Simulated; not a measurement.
# How well the gap of CsCu2I3 (Cmcm) can be computed, part 2 of 3

Wanted: the gap of CsCu2I3 (Cmcm) by functionals, hybrids and G0W0, carried to the basis limit, with what remains uncertain.

Density functionals, hybrids, G0W0, plane waves, PAW. Known limits of the many-body steps: not at the basis limit; d shell near the gap, gap tends to lie low; no spin-orbit coupling; coarse k mesh.

So far. Step 5 (HSE06): The gap stands +0.87 eV against r2SCAN. Step 6 (PBE0): The gap stands +1.55 eV against r2SCAN.

In doubt: one-shot GW on d or f shells is unsure (steps 8, 9, 10, 11, 12), so the values of those runs are not to be relied on; masses and optical values from hybrid runs of this build are listed as unsure (step 11), which bears on the screening that GW takes from such a start.

**7. Dielectric tensor**

ε∞ sets how strongly the crystal screens. Perturbation theory gives it with local fields and without a sum over empty bands.

This step: dielectric response by perturbation theory, r2SCAN, plane waves, PAW.

Input file input.yaml:

```yaml
crystal:
  lattice:
    - [5.27395, -6.58625, 0.0]
    - [5.27395, 6.58625, 0.0]
    - [0.0, 0.0, 6.09718]
  atoms:
    - { symbol: Cs, position: [0.3278, 0.6722, 0.25] }
    - { symbol: Cs, position: [0.6722, 0.3278, 0.75] }
    - { symbol: Cu, position: [0.851, 0.851, 0.0] }
    - { symbol: Cu, position: [0.149, 0.149, 0.5] }
    - { symbol: Cu, position: [0.149, 0.149, 0.0] }
    - { symbol: Cu, position: [0.851, 0.851, 0.5] }
    - { symbol: I, position: [0.8796, 0.1204, 0.25] }
    - { symbol: I, position: [0.1204, 0.8796, 0.75] }
    - { symbol: I, position: [0.836, 0.598, 0.25] }
    - { symbol: I, position: [0.164, 0.402, 0.75] }
    - { symbol: I, position: [0.598, 0.836, 0.75] }
    - { symbol: I, position: [0.402, 0.164, 0.25] }
kpoints:
  mp_grid: { grid: [4, 4, 4] }
hamiltonian:
  xc: r2scan
scf:
  occupations: { method: fixed }
dielectric: {}
```

On the command line:

```sh
$ dft run input.yaml --threads 24 --pin off --max-ram 82944MiB --backend cuda --events-out ev --progress --plain --runs-dir out --devices 1 --max-vram 78GiB
```

Numbers of over 12 decimals in the logs are rounded to 6 here.

The log of the run:

```text
GPUs: using 1 of 1 available (devices: 1).
[...]
Crystal: 12 atoms, lattice volume = 423.578 Å³
Basis set: ecut = 500 eV, 10765 PW (Γ), exchange–correlation on 256×256×192 points (64 copies of the dense FFT grid, shifted against one another)
Bands: 118, of which v1, the nominal top of the filled ones, is band 98 counted from 1 (97 counted from 0)
Symmetry: 8 space group operations
k-points: 36 of 64 (irreducible under 1 space group operation, time reversal used)
[...]
SCF iter   1: F=—  HF=-83073.818246 eV  |F-HF|=—  |Δ(HF+E_count)|=         —  Δρ=1.66e-2  dr2=6.99e-1  dr2_τ=7.67e-3  ethr=1.77e-3  ⟨swp⟩=5.3  Hψ=13703  notcnv=0  defer=596
[...]
SCF iter   2: F=—  HF=-83073.830318 eV  |F-HF|=—  |Δ(HF+E_count)|=   1.21e-2  Δρ=9.63e-3  dr2=2.37e-1  dr2_τ=5.89e-3  ethr=3.57e-4  ⟨swp⟩=3.0  Hψ=8696  notcnv=0  defer=643
[...]
SCF iter  12: F=-83073.734950 eV  HF=-83073.734950 eV  |F-HF|=1.16e-10  |Δ(HF+E_count)|=  1.60e-10  Δρ=1.80e-7  dr2=9.34e-11  dr2_τ=7.15e-13  ethr=1.00e-12  ⟨swp⟩=3.0  Hψ=9720  notcnv=0
SCF 1 converged in 12 iterations: F = -83073.734950 eV  dr2 = 9.34e-11
[...]
the response reads at least the filled bands of the reference SCF and the lowest empty band at each k-point, and that SCF's band table does not vouch for those bands. The notice of the band table in this run's record says why
[...]
DFPT response loops at Γ: preconditioner auto → none (the input reference at scf.mixing.eps_inf says where Resta's filter doesn't serve); β = 0.50; Broyden in place of MSR1
── the response to a field inside a basis, on 6×6×6 k-points: an SCF that follows is theirs, and a resumed run solves both again ──
[...]
Bands: 99, of which v1, the nominal top of the filled ones, is band 98 counted from 1 (97 counted from 0)
k-points: 36 of 216
[...]
Eigensolver: Dense (36 Hₖ)
[...]
SCF 1 converged in 6 iterations: F = -83073.390381 eV  dr2 = 8.28e-8
[...]
SCF converged after 12 iterations
[...]
--- Dielectric response (ions clamped): 3 representative field directions + reference, inside a basis on a mesh of 216 k-points (Σ response iterations 21) ---
  ε∞ (high-frequency dielectric tensor):
        4.035766     0.000000     0.000000
        0.000000     3.911123    -0.000000
        0.000000    -0.000000     4.246718
  Born effective charges Z* (e; rows j = field, columns β = displacement):
    site 0:
         1.47827    0.00000   -0.00000
        -0.00000    1.38645   -0.00000
        -0.00000    0.00000    1.42925
    site 1:
         1.47827    0.00000   -0.00000
        -0.00000    1.38645   -0.00000
[...]
site 2:
[...]
site 3:
[...]
site 4:
[...]
site 5:
[...]
site 6:
[...]
site 7:
[...]
site 8:
[...]
site 9:
[...]
site 10:
[...]
-0.00000    0.00000   -1.21110
    site 11:
        -1.15138    0.28758   -0.00000
         0.28860   -0.98278    0.00000
        -0.00000    0.00000   -1.21110
  Z* charge neutrality: 1.126e-2 e pre-enforcement
  solved inside a basis spanned on kpoints, on 6×6×6 k-points, taken by the longest dipole's decay: ε∞ is read to err by 2.0e-2, Z* by 1.1e-1 e (field_mesh: kpoints solves on kpoints); Z* is corrected for what the basis lacks
```

It took 40 s on 1 × NVIDIA GB200 (shared by 2 runs) with 24 threads of Arm Neoverse V2, shared host; peak memory 11 GiB.

This step gave:

```yaml
stated_error_of_eps_infinity: 0.02
```

One over ε∞ averages 0.25, near the quarter of exact exchange in PBE0.

High-frequency dielectric tensor:

```
4.04 0.00 0.00
0.00 3.91 0.00
0.00 0.00 4.25
```

**8. G0W0, 2×2×2 mesh, 158 empty bands, screening to 30 eV**

G0W0 replaces the xc potential by the self-energy, built once from these orbitals. Only a window of levels is corrected, while the sums run over the empty bands that the input names.

This step: G0W0 on r2SCAN, plane waves, PAW.

Edit input.yaml of step 7 so:

```diff
@@ -19,3 +19,3 @@
 kpoints:
-  mp_grid: { grid: [4, 4, 4] }
+  mp_grid: { grid: [2, 2, 2] }
 hamiltonian:
@@ -24,2 +24,7 @@
   occupations: { method: fixed }
-dielectric: {}
+gw:
+  n_empty_bands: 158
+  ecut_chi: 30
+  qp_bands: [v4, c4]
+  qp_kpoints: band_edges
+  screening: { model: contour_deformation }
```

The log of the run:

```text
GPUs: using 1 of 1 available (devices: 1).
[...]
Crystal: 12 atoms, lattice volume = 423.578 Å³
Basis set: ecut = 500 eV, 10765 PW (Γ), exchange–correlation on 256×256×180 points (64 copies of the dense FFT grid, shifted against one another)
Bands: 118, of which v1, the nominal top of the filled ones, is band 98 counted from 1 (97 counted from 0)
Symmetry: 8 space group operations
[...]
k-points: 6 of 8
[...]
0   101      9.6592    -7.8597    -3.0051   -11.8778  0.8147    10.6869    10.6722  root
     0   102      9.6776    -8.5271    -3.1051   -12.8665  0.8114    10.9348    10.9119  root
[...]
5    99     10.4051    -7.9325    -3.2991   -12.4676  0.8093    11.6675    11.6411  root
     5   100     10.4051    -7.9325    -3.2991   -12.4676  0.8093    11.6675    11.6411  root
     5   101     10.5910    -8.5749    -3.3401   -13.2309  0.8058    11.9387    11.9070  root
     5   102     10.5910    -8.5749    -3.3401   -13.2309  0.8058    11.9387    11.9070  root
[key lines of the parts left out:]
SCF converged after 9 iterations
```

Run time: 6.4 s. Hardware: 1 × NVIDIA GB200 (shared by 2 runs) with 24 threads; peak memory 2.4 GiB; 17 s of CPU time.

This step gave:

- bands summed: 256
- RPA ε∞ on this mesh (eigenvalues): 3.806, 3.879, 3.926
- plane waves in the screening matrix: 165
- G0W0 gap on the mesh: 4.373 eV
- k of the valence top: 0, 0, 0
- k of the conduction bottom: 0, 0, 0
- starting gap on the mesh: 2.496 eV
- least direct G0W0 gap on the computed points: 4.373 eV

The gap on the mesh goes from 2.50 eV to 4.37 eV, a correction of +1.88 eV. Between the two edge states, bare exchange in place of the xc potential would open the gap by 9.65 eV, and correlation takes back 7.77 eV.

**9. G0W0, 2×2×2 mesh, 447 empty bands, screening to 60 eV**

Another rung: the empty bands reach about as high as the screening cutoff, so the two stay in balance.

Edit input.yaml of step 8 so:

```diff
@@ -25,4 +25,4 @@
 gw:
-  n_empty_bands: 158
-  ecut_chi: 30
+  n_empty_bands: 447
+  ecut_chi: 60
   qp_bands: [v4, c4]
```

The log of the run:

```text
GPUs: using 1 of 1 available (devices: 1).
[...]
Crystal: 12 atoms, lattice volume = 423.578 Å³
Basis set: ecut = 500 eV, 10765 PW (Γ), exchange–correlation on 256×256×180 points (64 copies of the dense FFT grid, shifted against one another)
Bands: 118, of which v1, the nominal top of the filled ones, is band 98 counted from 1 (97 counted from 0)
Symmetry: 8 space group operations
[...]
k-points: 6 of 8
[...]
0   101      9.6592    -7.8597    -3.3144   -11.8778  0.8111    10.3694    10.3629  root
     0   102      9.6776    -8.5271    -3.4922   -12.8665  0.8072    10.5344    10.5248  root
[...]
5    99     10.4051    -7.9325    -3.7087   -12.4676  0.8056    11.2419    11.2314  root
     5   100     10.4051    -7.9325    -3.7087   -12.4676  0.8056    11.2419    11.2314  root
     5   101     10.5910    -8.5749    -3.7630   -13.2309  0.8016    11.4968    11.4840  root
     5   102     10.5910    -8.5749    -3.7630   -13.2309  0.8016    11.4968    11.4840  root
[key lines of the parts left out:]
SCF converged after 9 iterations
```

Wall time 8.4 s (1 × NVIDIA GB200 (shared by 2 runs) with 24 threads); peak memory 3.2 GiB; 27 s of CPU time.

This step gave:

```yaml
bands_summed: 545
rpa_eps_infinity_on_this_mesh_eigenvalues: 3.807, 3.884, 3.940
plane_waves_in_the_screening_matrix: 461
g0w0_gap_on_the_mesh: 3.629 eV
k_of_the_valence_top: 0, 0, 0
k_of_the_conduction_bottom: 0, 0, 0
starting_gap_on_the_mesh: 2.496 eV
least_direct_g0w0_gap_on_the_computed_points: 3.629 eV
```

Against the run with 2×2×2 mesh, 158 empty bands, screening to 30 eV, the gap moves by −0.74 eV.

**10. G0W0, 2×2×2 mesh, 961 empty bands, screening to 100 eV**

Edit input.yaml of step 9 so:

```diff
@@ -25,4 +25,4 @@
 gw:
-  n_empty_bands: 447
-  ecut_chi: 60
+  n_empty_bands: 961
+  ecut_chi: 100.0
   qp_bands: [v4, c4]
```

The log of the run:

```text
GPUs: using 1 of 1 available (devices: 1).
[...]
Crystal: 12 atoms, lattice volume = 423.578 Å³
Basis set: ecut = 500 eV, 10765 PW (Γ), exchange–correlation on 256×256×180 points (64 copies of the dense FFT grid, shifted against one another)
Bands: 118, of which v1, the nominal top of the filled ones, is band 98 counted from 1 (97 counted from 0)
Symmetry: 8 space group operations
[...]
k-points: 6 of 8
[...]
SCF iter   1: F=—  HF=-83073.777029 eV  |F-HF|=—  |Δ(HF+E_count)|=         —  Δρ=1.66e-2  dr2=6.99e-1  dr2_τ=7.73e-3  ethr=1.77e-3  ⟨swp⟩=5.3  Hψ=2276  notcnv=0  defer=100
[...]
SCF iter   9: F=-83073.692983 eV  HF=-83073.692983 eV  |F-HF|=1.28e-9  |Δ(HF+E_count)|=   7.82e-8  Δρ=1.75e-6  dr2=1.41e-8  dr2_τ=1.01e-10  ethr=5.10e-11  ⟨swp⟩=15.5  Hψ=3821  notcnv=0
SCF 1 converged in 9 iterations: F = -83073.692983 eV  dr2 = 1.41e-8
[...]
SCF converged after 9 iterations
[...]
0    95      5.5798   -36.1750     5.9657   -29.5896  0.7181     4.9514     4.9601  root
     0    96      6.0319   -32.4423     4.8176   -27.0039  0.7405     5.4038     5.4111  root
     0    97      6.0570   -35.6486     5.4683   -29.6028  0.7301     5.4728     5.4795  root
     0    98      6.2437   -34.9115     5.1931   -29.1507  0.7357     5.6700     5.6760  root
     0    99      8.7399    -6.8001    -3.5998   -10.6903  0.8227     9.0312     9.0303  root
     0   100      9.5652    -7.9189    -2.9486   -11.1944  0.8177     9.8934     9.8922  root
     0   101      9.6592    -7.8597    -3.4771   -11.8778  0.8099    10.2039    10.2002  root
     0   102      9.6776    -8.5271    -3.6867   -12.8665  0.8060    10.3357    10.3303  root
     1    95      5.8566   -37.3289     6.0296   -30.7210  0.7199     5.2712     5.2783  root
     1    96      5.8566   -37.3289     6.0296   -30.7210  0.7199     5.2712     5.2783  root
     1    97      5.8869   -37.6305     6.0501   -31.0146  0.7195     5.3142     5.3211  root
     1    98      5.8869   -37.6305     6.0501   -31.0146  0.7195     5.3142     5.3211  root
     1    99      9.3608    -7.3104    -3.5895   -11.3556  0.8144     9.8190     9.8165  root
     1   100      9.3608    -7.3104    -3.5895   -11.3556  0.8144     9.8190     9.8165  root
     1   101      9.5933    -8.0006    -3.6396   -12.1773  0.8104    10.1340    10.1304  root
     1   102      9.5933    -8.0006    -3.6396   -12.1773  0.8104    10.1340    10.1304  root
     2    95      5.6333   -36.6247     6.0370   -29.9860  0.7169     5.0235     5.0316  root
     2    96      5.7443   -35.6752     5.7258   -29.3301  0.7241     5.1169     5.1251  root
     2    97      5.9979   -36.1490     5.6387   -29.9374  0.7268     5.4183     5.4250  root
     2    98      6.1353   -34.8893     5.2685   -29.0427  0.7337     5.5508     5.5572  root
     2    99      9.6923    -7.7360    -3.7354   -11.8822  0.8118    10.1053    10.1031  root
     2   100      9.8429    -8.3096    -3.3297   -12.1006  0.8103    10.3069    10.3043  root
     2   101      9.8848    -8.1915    -3.6613   -12.4590  0.8056    10.4959    10.4910  root
     2   102      9.9315    -8.9012    -3.8495   -13.4415  0.8014    10.6287    10.6224  root
[...]
5    95      5.7889   -37.5646     6.0782   -30.9134  0.7183     5.2088     5.2160  root
     5    96      5.7889   -37.5646     6.0782   -30.9134  0.7183     5.2088     5.2160  root
     5    97      5.9314   -37.9622     6.0609   -31.3416  0.7200     5.3652     5.3718  root
     5    98      5.9314   -37.9622     6.0609   -31.3416  0.7200     5.3652     5.3718  root
     5    99     10.4051    -7.9325    -3.9334   -12.4676  0.8044    11.0120    11.0068  root
     5   100     10.4051    -7.9325    -3.9334   -12.4676  0.8044    11.0120    11.0068  root
     5   101     10.5910    -8.5749    -3.9931   -13.2309  0.8003    11.2604    11.2539  root
     5   102     10.5910    -8.5749    -3.9931   -13.2309  0.8003    11.2604    11.2539  root
```

It took 14 s on 1 × NVIDIA GB200 (shared by 2 runs) with 24 threads; peak memory 4.8 GiB.

Numbers from this step:

* bands summed: 1059
* RPA ε∞ on this mesh (eigenvalues): 3.806, 3.884, 3.942
* plane waves in the screening matrix: 955
* q-points in the mesh: 8
* G0W0 gap on the mesh: 3.354 eV
* k of the valence top: 0, 0, 0
* k of the conduction bottom: 0, 0, 0
* starting gap on the mesh: 2.496 eV
* Z at the valence top: 0.7357
* Z at the conduction bottom: 0.8227
* least direct G0W0 gap on the computed points: 3.354 eV

Against the run with 2×2×2 mesh, 447 empty bands, screening to 60 eV, the gap moves by −0.27 eV.

Limits: finite bands, cutoff and mesh; d shell near the gap, gap tends to lie low; no spin-orbit coupling; coarse k mesh. v1 is the top filled band, c1 the lowest empty one. The levels before and after the correction (eV, zero at the valence-band top of each column):

```tsv
	conduction bottom	valence top
Kohn-Sham	2.50	0.00
G0W0	3.35	0.00
```

```tsv
	level	occupation	energy (eV)
Kohn-Sham	Γ v4	2	-0.664
Kohn-Sham	Γ v3	2	-0.212
Kohn-Sham	Γ v2	2	-0.187
Kohn-Sham	Γ v1	2	0.000
Kohn-Sham	Γ c1	0	2.496
Kohn-Sham	Γ c2	0	3.322
Kohn-Sham	Γ c3	0	3.416
Kohn-Sham	Γ c4	0	3.434
G0W0	Γ v4	2	-0.716
G0W0	Γ v3	2	-0.265
G0W0	Γ v2	2	-0.197
G0W0	Γ v1	2	0.000
G0W0	Γ c1	0	3.354
G0W0	Γ c2	0	4.216
G0W0	Γ c3	0	4.524
G0W0	Γ c4	0	4.654
```

The parts of the quasiparticle energy at the two band edges (eV; QP = start + Σx + Σc − Vxc):

```tsv
run	edge	start	Σx	Σc	Vxc	Z	QP
256 bands	valence top	6.24	-34.91	4.65	-29.15	0.75	5.13
256 bands	conduction bottom	8.74	-6.80	-3.13	-10.69	0.83	9.50
545 bands	valence top	6.24	-34.91	5.11	-29.15	0.74	5.59
545 bands	conduction bottom	8.74	-6.80	-3.41	-10.69	0.82	9.22
1059 bands	valence top	6.24	-34.91	5.19	-29.15	0.74	5.68
1059 bands	conduction bottom	8.74	-6.80	-3.60	-10.69	0.82	9.03
```

**11. G0W0@HSE06, 2×2×2 mesh, 447 empty bands, screening to 60 eV**

The same correction from a different start measures what one shot leaves open. Bands and cutoff differ from the step before, so it is read against an earlier run that matches them.

This step: G0W0 on HSE06, plane waves, PAW.

Edit input.yaml of step 10 so:

```diff
@@ -21,3 +21,3 @@
 hamiltonian:
-  xc: r2scan
+  xc: hse06
 scf:
@@ -25,4 +25,4 @@
 gw:
-  n_empty_bands: 961
-  ecut_chi: 100.0
+  n_empty_bands: 447
+  ecut_chi: 60
   qp_bands: [v4, c4]
```

The log of the run:

```text
GPUs: using 1 of 1 available (devices: 1).
[...]
Crystal: 12 atoms, lattice volume = 423.578 Å³
Basis set: ecut = 420 eV, 8275 PW (Γ)
Bands: 118, of which v1, the nominal top of the filled ones, is band 98 counted from 1 (97 counted from 0)
Symmetry: 8 space group operations
[...]
k-points: 6 of 8
[...]
0   100      9.6757    -7.0048    -2.9052   -10.3022  0.8374    10.0693    10.0680  root
     0   101      9.8914    -6.9827    -2.8581   -10.2209  0.8382    10.2728    10.2715  root
     0   102      9.9264    -7.0478    -3.2174   -10.8322  0.8312    10.4964    10.4933  root
[...]
5    99     10.7010    -7.0136    -3.4942   -11.1591  0.8278    11.3567    11.3522  root
     5   100     10.7010    -7.0136    -3.4942   -11.1591  0.8278    11.3567    11.3522  root
     5   101     10.8478    -6.1486    -3.3378    -9.9868  0.8307    11.3508    11.3482  root
     5   102     10.8478    -6.1486    -3.3378    -9.9868  0.8307    11.3508    11.3482  root
```

Elapsed: 31 s, on 1 × NVIDIA GB200 (shared by 2 runs) with 24 threads; peak memory 2.8 GiB.

Numbers from this step:

- bands summed: 545
- RPA ε∞ on this mesh (eigenvalues): 3.424, 3.467, 3.516
- plane waves in the screening matrix: 461
- G0W0 gap on the mesh: 3.945 eV
- k of the valence top: 0, 0, 0
- k of the conduction bottom: 0, 0, 0
- starting gap on the mesh: 3.363 eV
- least direct G0W0 gap on the computed points: 3.945 eV

Against the run with 2×2×2 mesh, 447 empty bands, screening to 60 eV on r2SCAN, the gap moves by +0.32 eV, while the start moved by +0.87 eV.

**12. G0W0@r2SCAN, 2×2×2 mesh, 447 empty bands, screening to 60 eV, plasmon pole**

A plasmon pole stands in for the full frequency dependence of the screening; this run shows what that costs in accuracy.

This step: G0W0 on r2SCAN, plane waves, PAW.

Edit input.yaml of step 11 so:

```diff
@@ -21,3 +21,3 @@
 hamiltonian:
-  xc: hse06
+  xc: r2scan
 scf:
@@ -29,2 +29,2 @@
   qp_kpoints: band_edges
-  screening: { model: contour_deformation }
+  screening: { model: godby_needs }
```

The log of the run:

```text
GPUs: using 1 of 1 available (devices: 1).
[...]
Crystal: 12 atoms, lattice volume = 423.578 Å³
Basis set: ecut = 500 eV, 10765 PW (Γ), exchange–correlation on 256×256×180 points (64 copies of the dense FFT grid, shifted against one another)
Bands: 118, of which v1, the nominal top of the filled ones, is band 98 counted from 1 (97 counted from 0)
Symmetry: 8 space group operations
[...]
k-points: 6 of 8
[...]
0   101      9.6592    -7.8597    -3.3111   -11.8778  0.8293    10.3691    10.3662  root
     0   102      9.6776    -8.5271    -3.4892   -12.8665  0.8255    10.5322    10.5279  root
[...]
5    99     10.4051    -7.9325    -3.6898   -12.4676  0.8263    11.2547    11.2504  root
     5   100     10.4051    -7.9325    -3.6898   -12.4676  0.8263    11.2547    11.2504  root
     5   101     10.5910    -8.5749    -3.7413   -13.2309  0.8232    11.5113    11.5058  root
     5   102     10.5910    -8.5749    -3.7413   -13.2309  0.8232    11.5113    11.5058  root
[key lines of the parts left out:]
SCF converged after 9 iterations
```

Wall time 7.7 s (1 × NVIDIA GB200 (shared by 2 runs) with 24 threads); peak memory 3.2 GiB.

This step gave:

```
bands summed                                 : 545
plasmon-pole fit frequency                   : 25.26 eV
RPA ε∞ on this mesh (eigenvalues)            : 3.807, 3.884, 3.940
plane waves in the screening matrix          : 461
G0W0 gap on the mesh                         : 3.638 eV
k of the valence top                         : 0, 0, 0
k of the conduction bottom                   : 0, 0, 0
starting gap on the mesh                     : 2.496 eV
least direct G0W0 gap on the computed points : 3.638 eV
```

Against the run with 2×2×2 mesh, 447 empty bands, screening to 60 eV, the gap moves by +0.009 eV.

(Continued in part 3 of 3.)

[Paths, hosts, dates, memory and timing lines, banners, echoed tables and standing remarks are left out of the program output.]

[Logs are printed without paths, hosts, clocks, repeated set-up lines and the standing remarks that a program may print on its own settings, such as how far it seeks lower states.]

[Runs of the session that timed out or met a known fault of the program may be left out.]

[Cells called generated may have been cut or substituted from an entry of the Crystallography Open Database or the Materials Project.]

[Hosts, paths, dates, database ids (printed as entryN), source tags and the programs' standing remarks are cut or masked in the printed files.]
